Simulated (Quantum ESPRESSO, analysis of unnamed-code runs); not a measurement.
# MgB₂C₂ (Pnnm):H_i (+1), one setting at a time (Quantum ESPRESSO)

How far must the settings be pushed before the highest mode of the displaced atoms of H_i (+1) in MgB₂C₂ (Pnnm) settles, and what does each step cost?

Plane-wave DFT in Quantum ESPRESSO 7.5 at the zone centre of each supercell, on GBRV ultrasoft potentials unless a row says otherwise, each set-up with its own host cell. After a relaxation a few atoms at the defect (those nearest to its light atom or its centre) are displaced by ±0.015 Å, the others held, and the harmonic modes are solved from the forces. Times come from shared hosts of several kinds and count the displaced-atom runs alone. These are calculated values, not measurements.

Starting site of the defect: 7-fold void. In the base set-up the atom that carries the highest mode (H) ends with C at 1.16, B at 1.98, B at 1.98, Mg at 2.12 and Mg at 2.12 Å as nearest neighbours. The structures are local minima reached from one kind of start; other sites or distortions can lie lower, and none is compared here.

### Step 1. Size of the cell

Images of the defect overlap, and the zone centre samples the host's bands coarsely; both fade as cells grow, though unevenly, since the sampling depends on the cell's shape. All at PBEsol, 45 Ry.

```
host atoms (repeat)  highest modes (cm⁻¹)  highest lies on  atoms displaced  wall time × threads  note
         40 (5.5 Å)       2715, 1016, 972  H41, share 0.93                4          4.3 min × 4      
         60 (8.3 Å)      2500, 1035, 1009  H61, share 0.93                4          6.3 min × 4      
         80 (8.5 Å)      2574, 1009, 1004  H81, share 0.93                4           12 min × 4
```

Over cells of 40 to 80 atoms the highest mode of the displaced atoms lies between 2500 and 2715 cm⁻¹, ends at 2574 and is still moving by 74 cm⁻¹ between the last two steps. It doesn't move in one direction.

### Step 2. Plane-wave cutoff

Host cell and all else are run anew at each cutoff; differences of energies settle sooner than total energies. 60 host atoms, PBEsol.

```
cutoff (Ry), host volume an atom (Å³)  highest modes (cm⁻¹)  highest lies on  atoms displaced  wall time × threads  note
                            25 (8.22)      2488, 1125, 1077  H61, share 0.93                4          3.5 min × 4      
                            31 (8.95)      2491, 1051, 1023  H61, share 0.93                4          4.2 min × 4      
                            38 (9.15)      2499, 1035, 1010  H61, share 0.93                4          8.2 min × 4      
                            45 (9.15)      2500, 1035, 1009  H61, share 0.93                4          6.3 min × 4      
                            58 (9.16)      2500, 1034, 1009  H61, share 0.93                4           10 min × 4
```

Against the cutoff it is within about 10 cm⁻¹ of the last value from 31 Ry on. The lowest cutoff compared, 25 Ry, is off by 12 cm⁻¹. Its host cell is 10 % smaller than at the highest, so the spread mixes the basis error with a changed crystal.

### Step 3. Functional

Each functional has its own host cell and relaxed structures. 60 host atoms.

```
functional  highest modes (cm⁻¹)  highest lies on  atoms displaced  wall time × threads  note
       LDA      2484, 1052, 1026  H61, share 0.93                4          7.3 min × 4      
    PBEsol      2500, 1035, 1009  H61, share 0.93                4          6.3 min × 4
```

The functionals span 16 cm⁻¹, from LDA (2484) to PBEsol (2500).

### Step 4. Potentials

Other sets of potentials, each at the cutoff given and in its own relaxed host cell, with the same functional and 60 host atoms.

```
potentials (cutoff in Ry; host volume an atom, Å³)  highest modes (cm⁻¹)  highest lies on  atoms displaced  wall time × threads  note
    PseudoDojo 0.4.1 SR PBEsol standard (84; 9.18)      2485, 1036, 1009  H61, share 0.93                4           10 min × 4      
                               GBRV 1.5 (45; 9.15)      2500, 1035, 1009  H61, share 0.93                4          6.3 min × 4
```

In the highest mode of the displaced atoms the rows differ by 14 cm⁻¹. The cutoffs of the other sets were not varied, so one may be too low; that error, in the host cell too, is part of the difference.

### Step 5. Results

| Quantity | Value |
| --- | --- |
| highest mode of the displaced atoms, largest cell compared (80 atoms, PBEsol) | 2574 cm⁻¹ |
| spread over the cutoffs | 12 cm⁻¹ |
| spread over these functionals | 16 cm⁻¹ |
| spread over the potentials at these cutoffs | 14 cm⁻¹ |

In words: Among the rows shown, the highest mode of the displaced atoms spans, largest first: the cell (size and shape) (216 cm⁻¹), the local or semilocal functional (16 cm⁻¹), the potentials with their cutoffs (14 cm⁻¹) and the cutoff (12 cm⁻¹). Each range rests on a few rows, one of which can set it, so near ranges are not ranked by this. Harmonic modes with the far atoms held. The modes aren't set against the host's spectrum here; a mode inside it is discrete only because the far atoms are held.

Wall times in the study that this comes from, which may hold more runs than are used here (Quantum ESPRESSO's pw.x), on shared hosts:

| run | level | formula | atoms | charge | k-mesh | cutoff | hardware | runs | wall time |
| --- | --- | --- | --- | --- | --- | --- | --- | --- | --- |
| cell relaxation | PBEsol | MgB2C2 | 10 | 0 | 5×3×7 | 340.1 eV to 1142.9 eV | 4 MPI ranks of Arm Neoverse V1 | 4 | 70 s to 2.5 min each |
| relaxation of atoms | PBEsol | Mg12B24HC24; Mg8B16HC16 | 41 to 61 | +1 | – | 340.1 eV to 1142.9 eV | 4 MPI ranks of Arm Neoverse V1 | 4 | 4.1 to 16 min each |
| SCF | PBEsol | Mg12B24HC24; Mg8B16HC16 | 41 to 61 | +1 | – | 340.1 eV to 1142.9 eV | 4 MPI ranks of Arm Neoverse V1 | 96 | 7.8 to 29 s each |
| cell relaxation | PBEsol | MgB2C2 | 10 | 0 | 5×3×7 | 517 eV | 4 MPI ranks of Arm Neoverse N1 | 1 | 3.3 min |
| relaxation of atoms | PBEsol | Mg12B24HC24 | 61 | +1 | – | 517 eV | 4 MPI ranks of Arm Neoverse N1 | 1 | 13 min |
| SCF | PBEsol | Mg12B24HC24 | 61 | +1 | – | 517 eV | 4 MPI ranks of Arm Neoverse N1 | 24 | 18 to 22 s each |
| cell relaxation | PBEsol | MgB2C2 | 10 | 0 | 5×3×7 | 612.3 eV to 789.1 eV | 4 MPI ranks of Arm Neoverse V2 | 3 | 69 s to 2 min each |
| relaxation of atoms | PBEsol | Mg12B24HC24; Mg16B32HC32 | 61 to 81 | +1 | – | 612.3 eV to 789.1 eV | 4 MPI ranks of Arm Neoverse V2 | 3 | 9.6 to 16 min each |
| SCF | PBEsol | Mg12B24HC24; Mg16B32HC32 | 61 to 81 | +1 | – | 612.3 eV to 789.1 eV | 4 MPI ranks of Arm Neoverse V2 | 72 | 14 to 32 s each |
| cell relaxation | LDA | MgB2C2 | 10 | 0 | 5×3×7 | 612.3 eV | 4 MPI ranks of Arm Neoverse V1 | 1 | 2.5 min |
| relaxation of atoms | LDA | Mg12B24HC24 | 61 | +1 | – | 612.3 eV | 4 MPI ranks of Arm Neoverse V1 | 1 | 12 min |
| SCF | LDA | Mg12B24HC24 | 61 | +1 | – | 612.3 eV | 4 MPI ranks of Arm Neoverse V1 | 24 | 16 to 20 s each |

[Logs are printed without paths, hosts, clocks, repeated set-up lines and the standing remarks that a program may print on its own settings, such as how far it seeks lower states.]

[Hosts, paths, dates, database ids (printed as entryN), source tags and the programs' standing remarks are cut or masked in the printed files.]
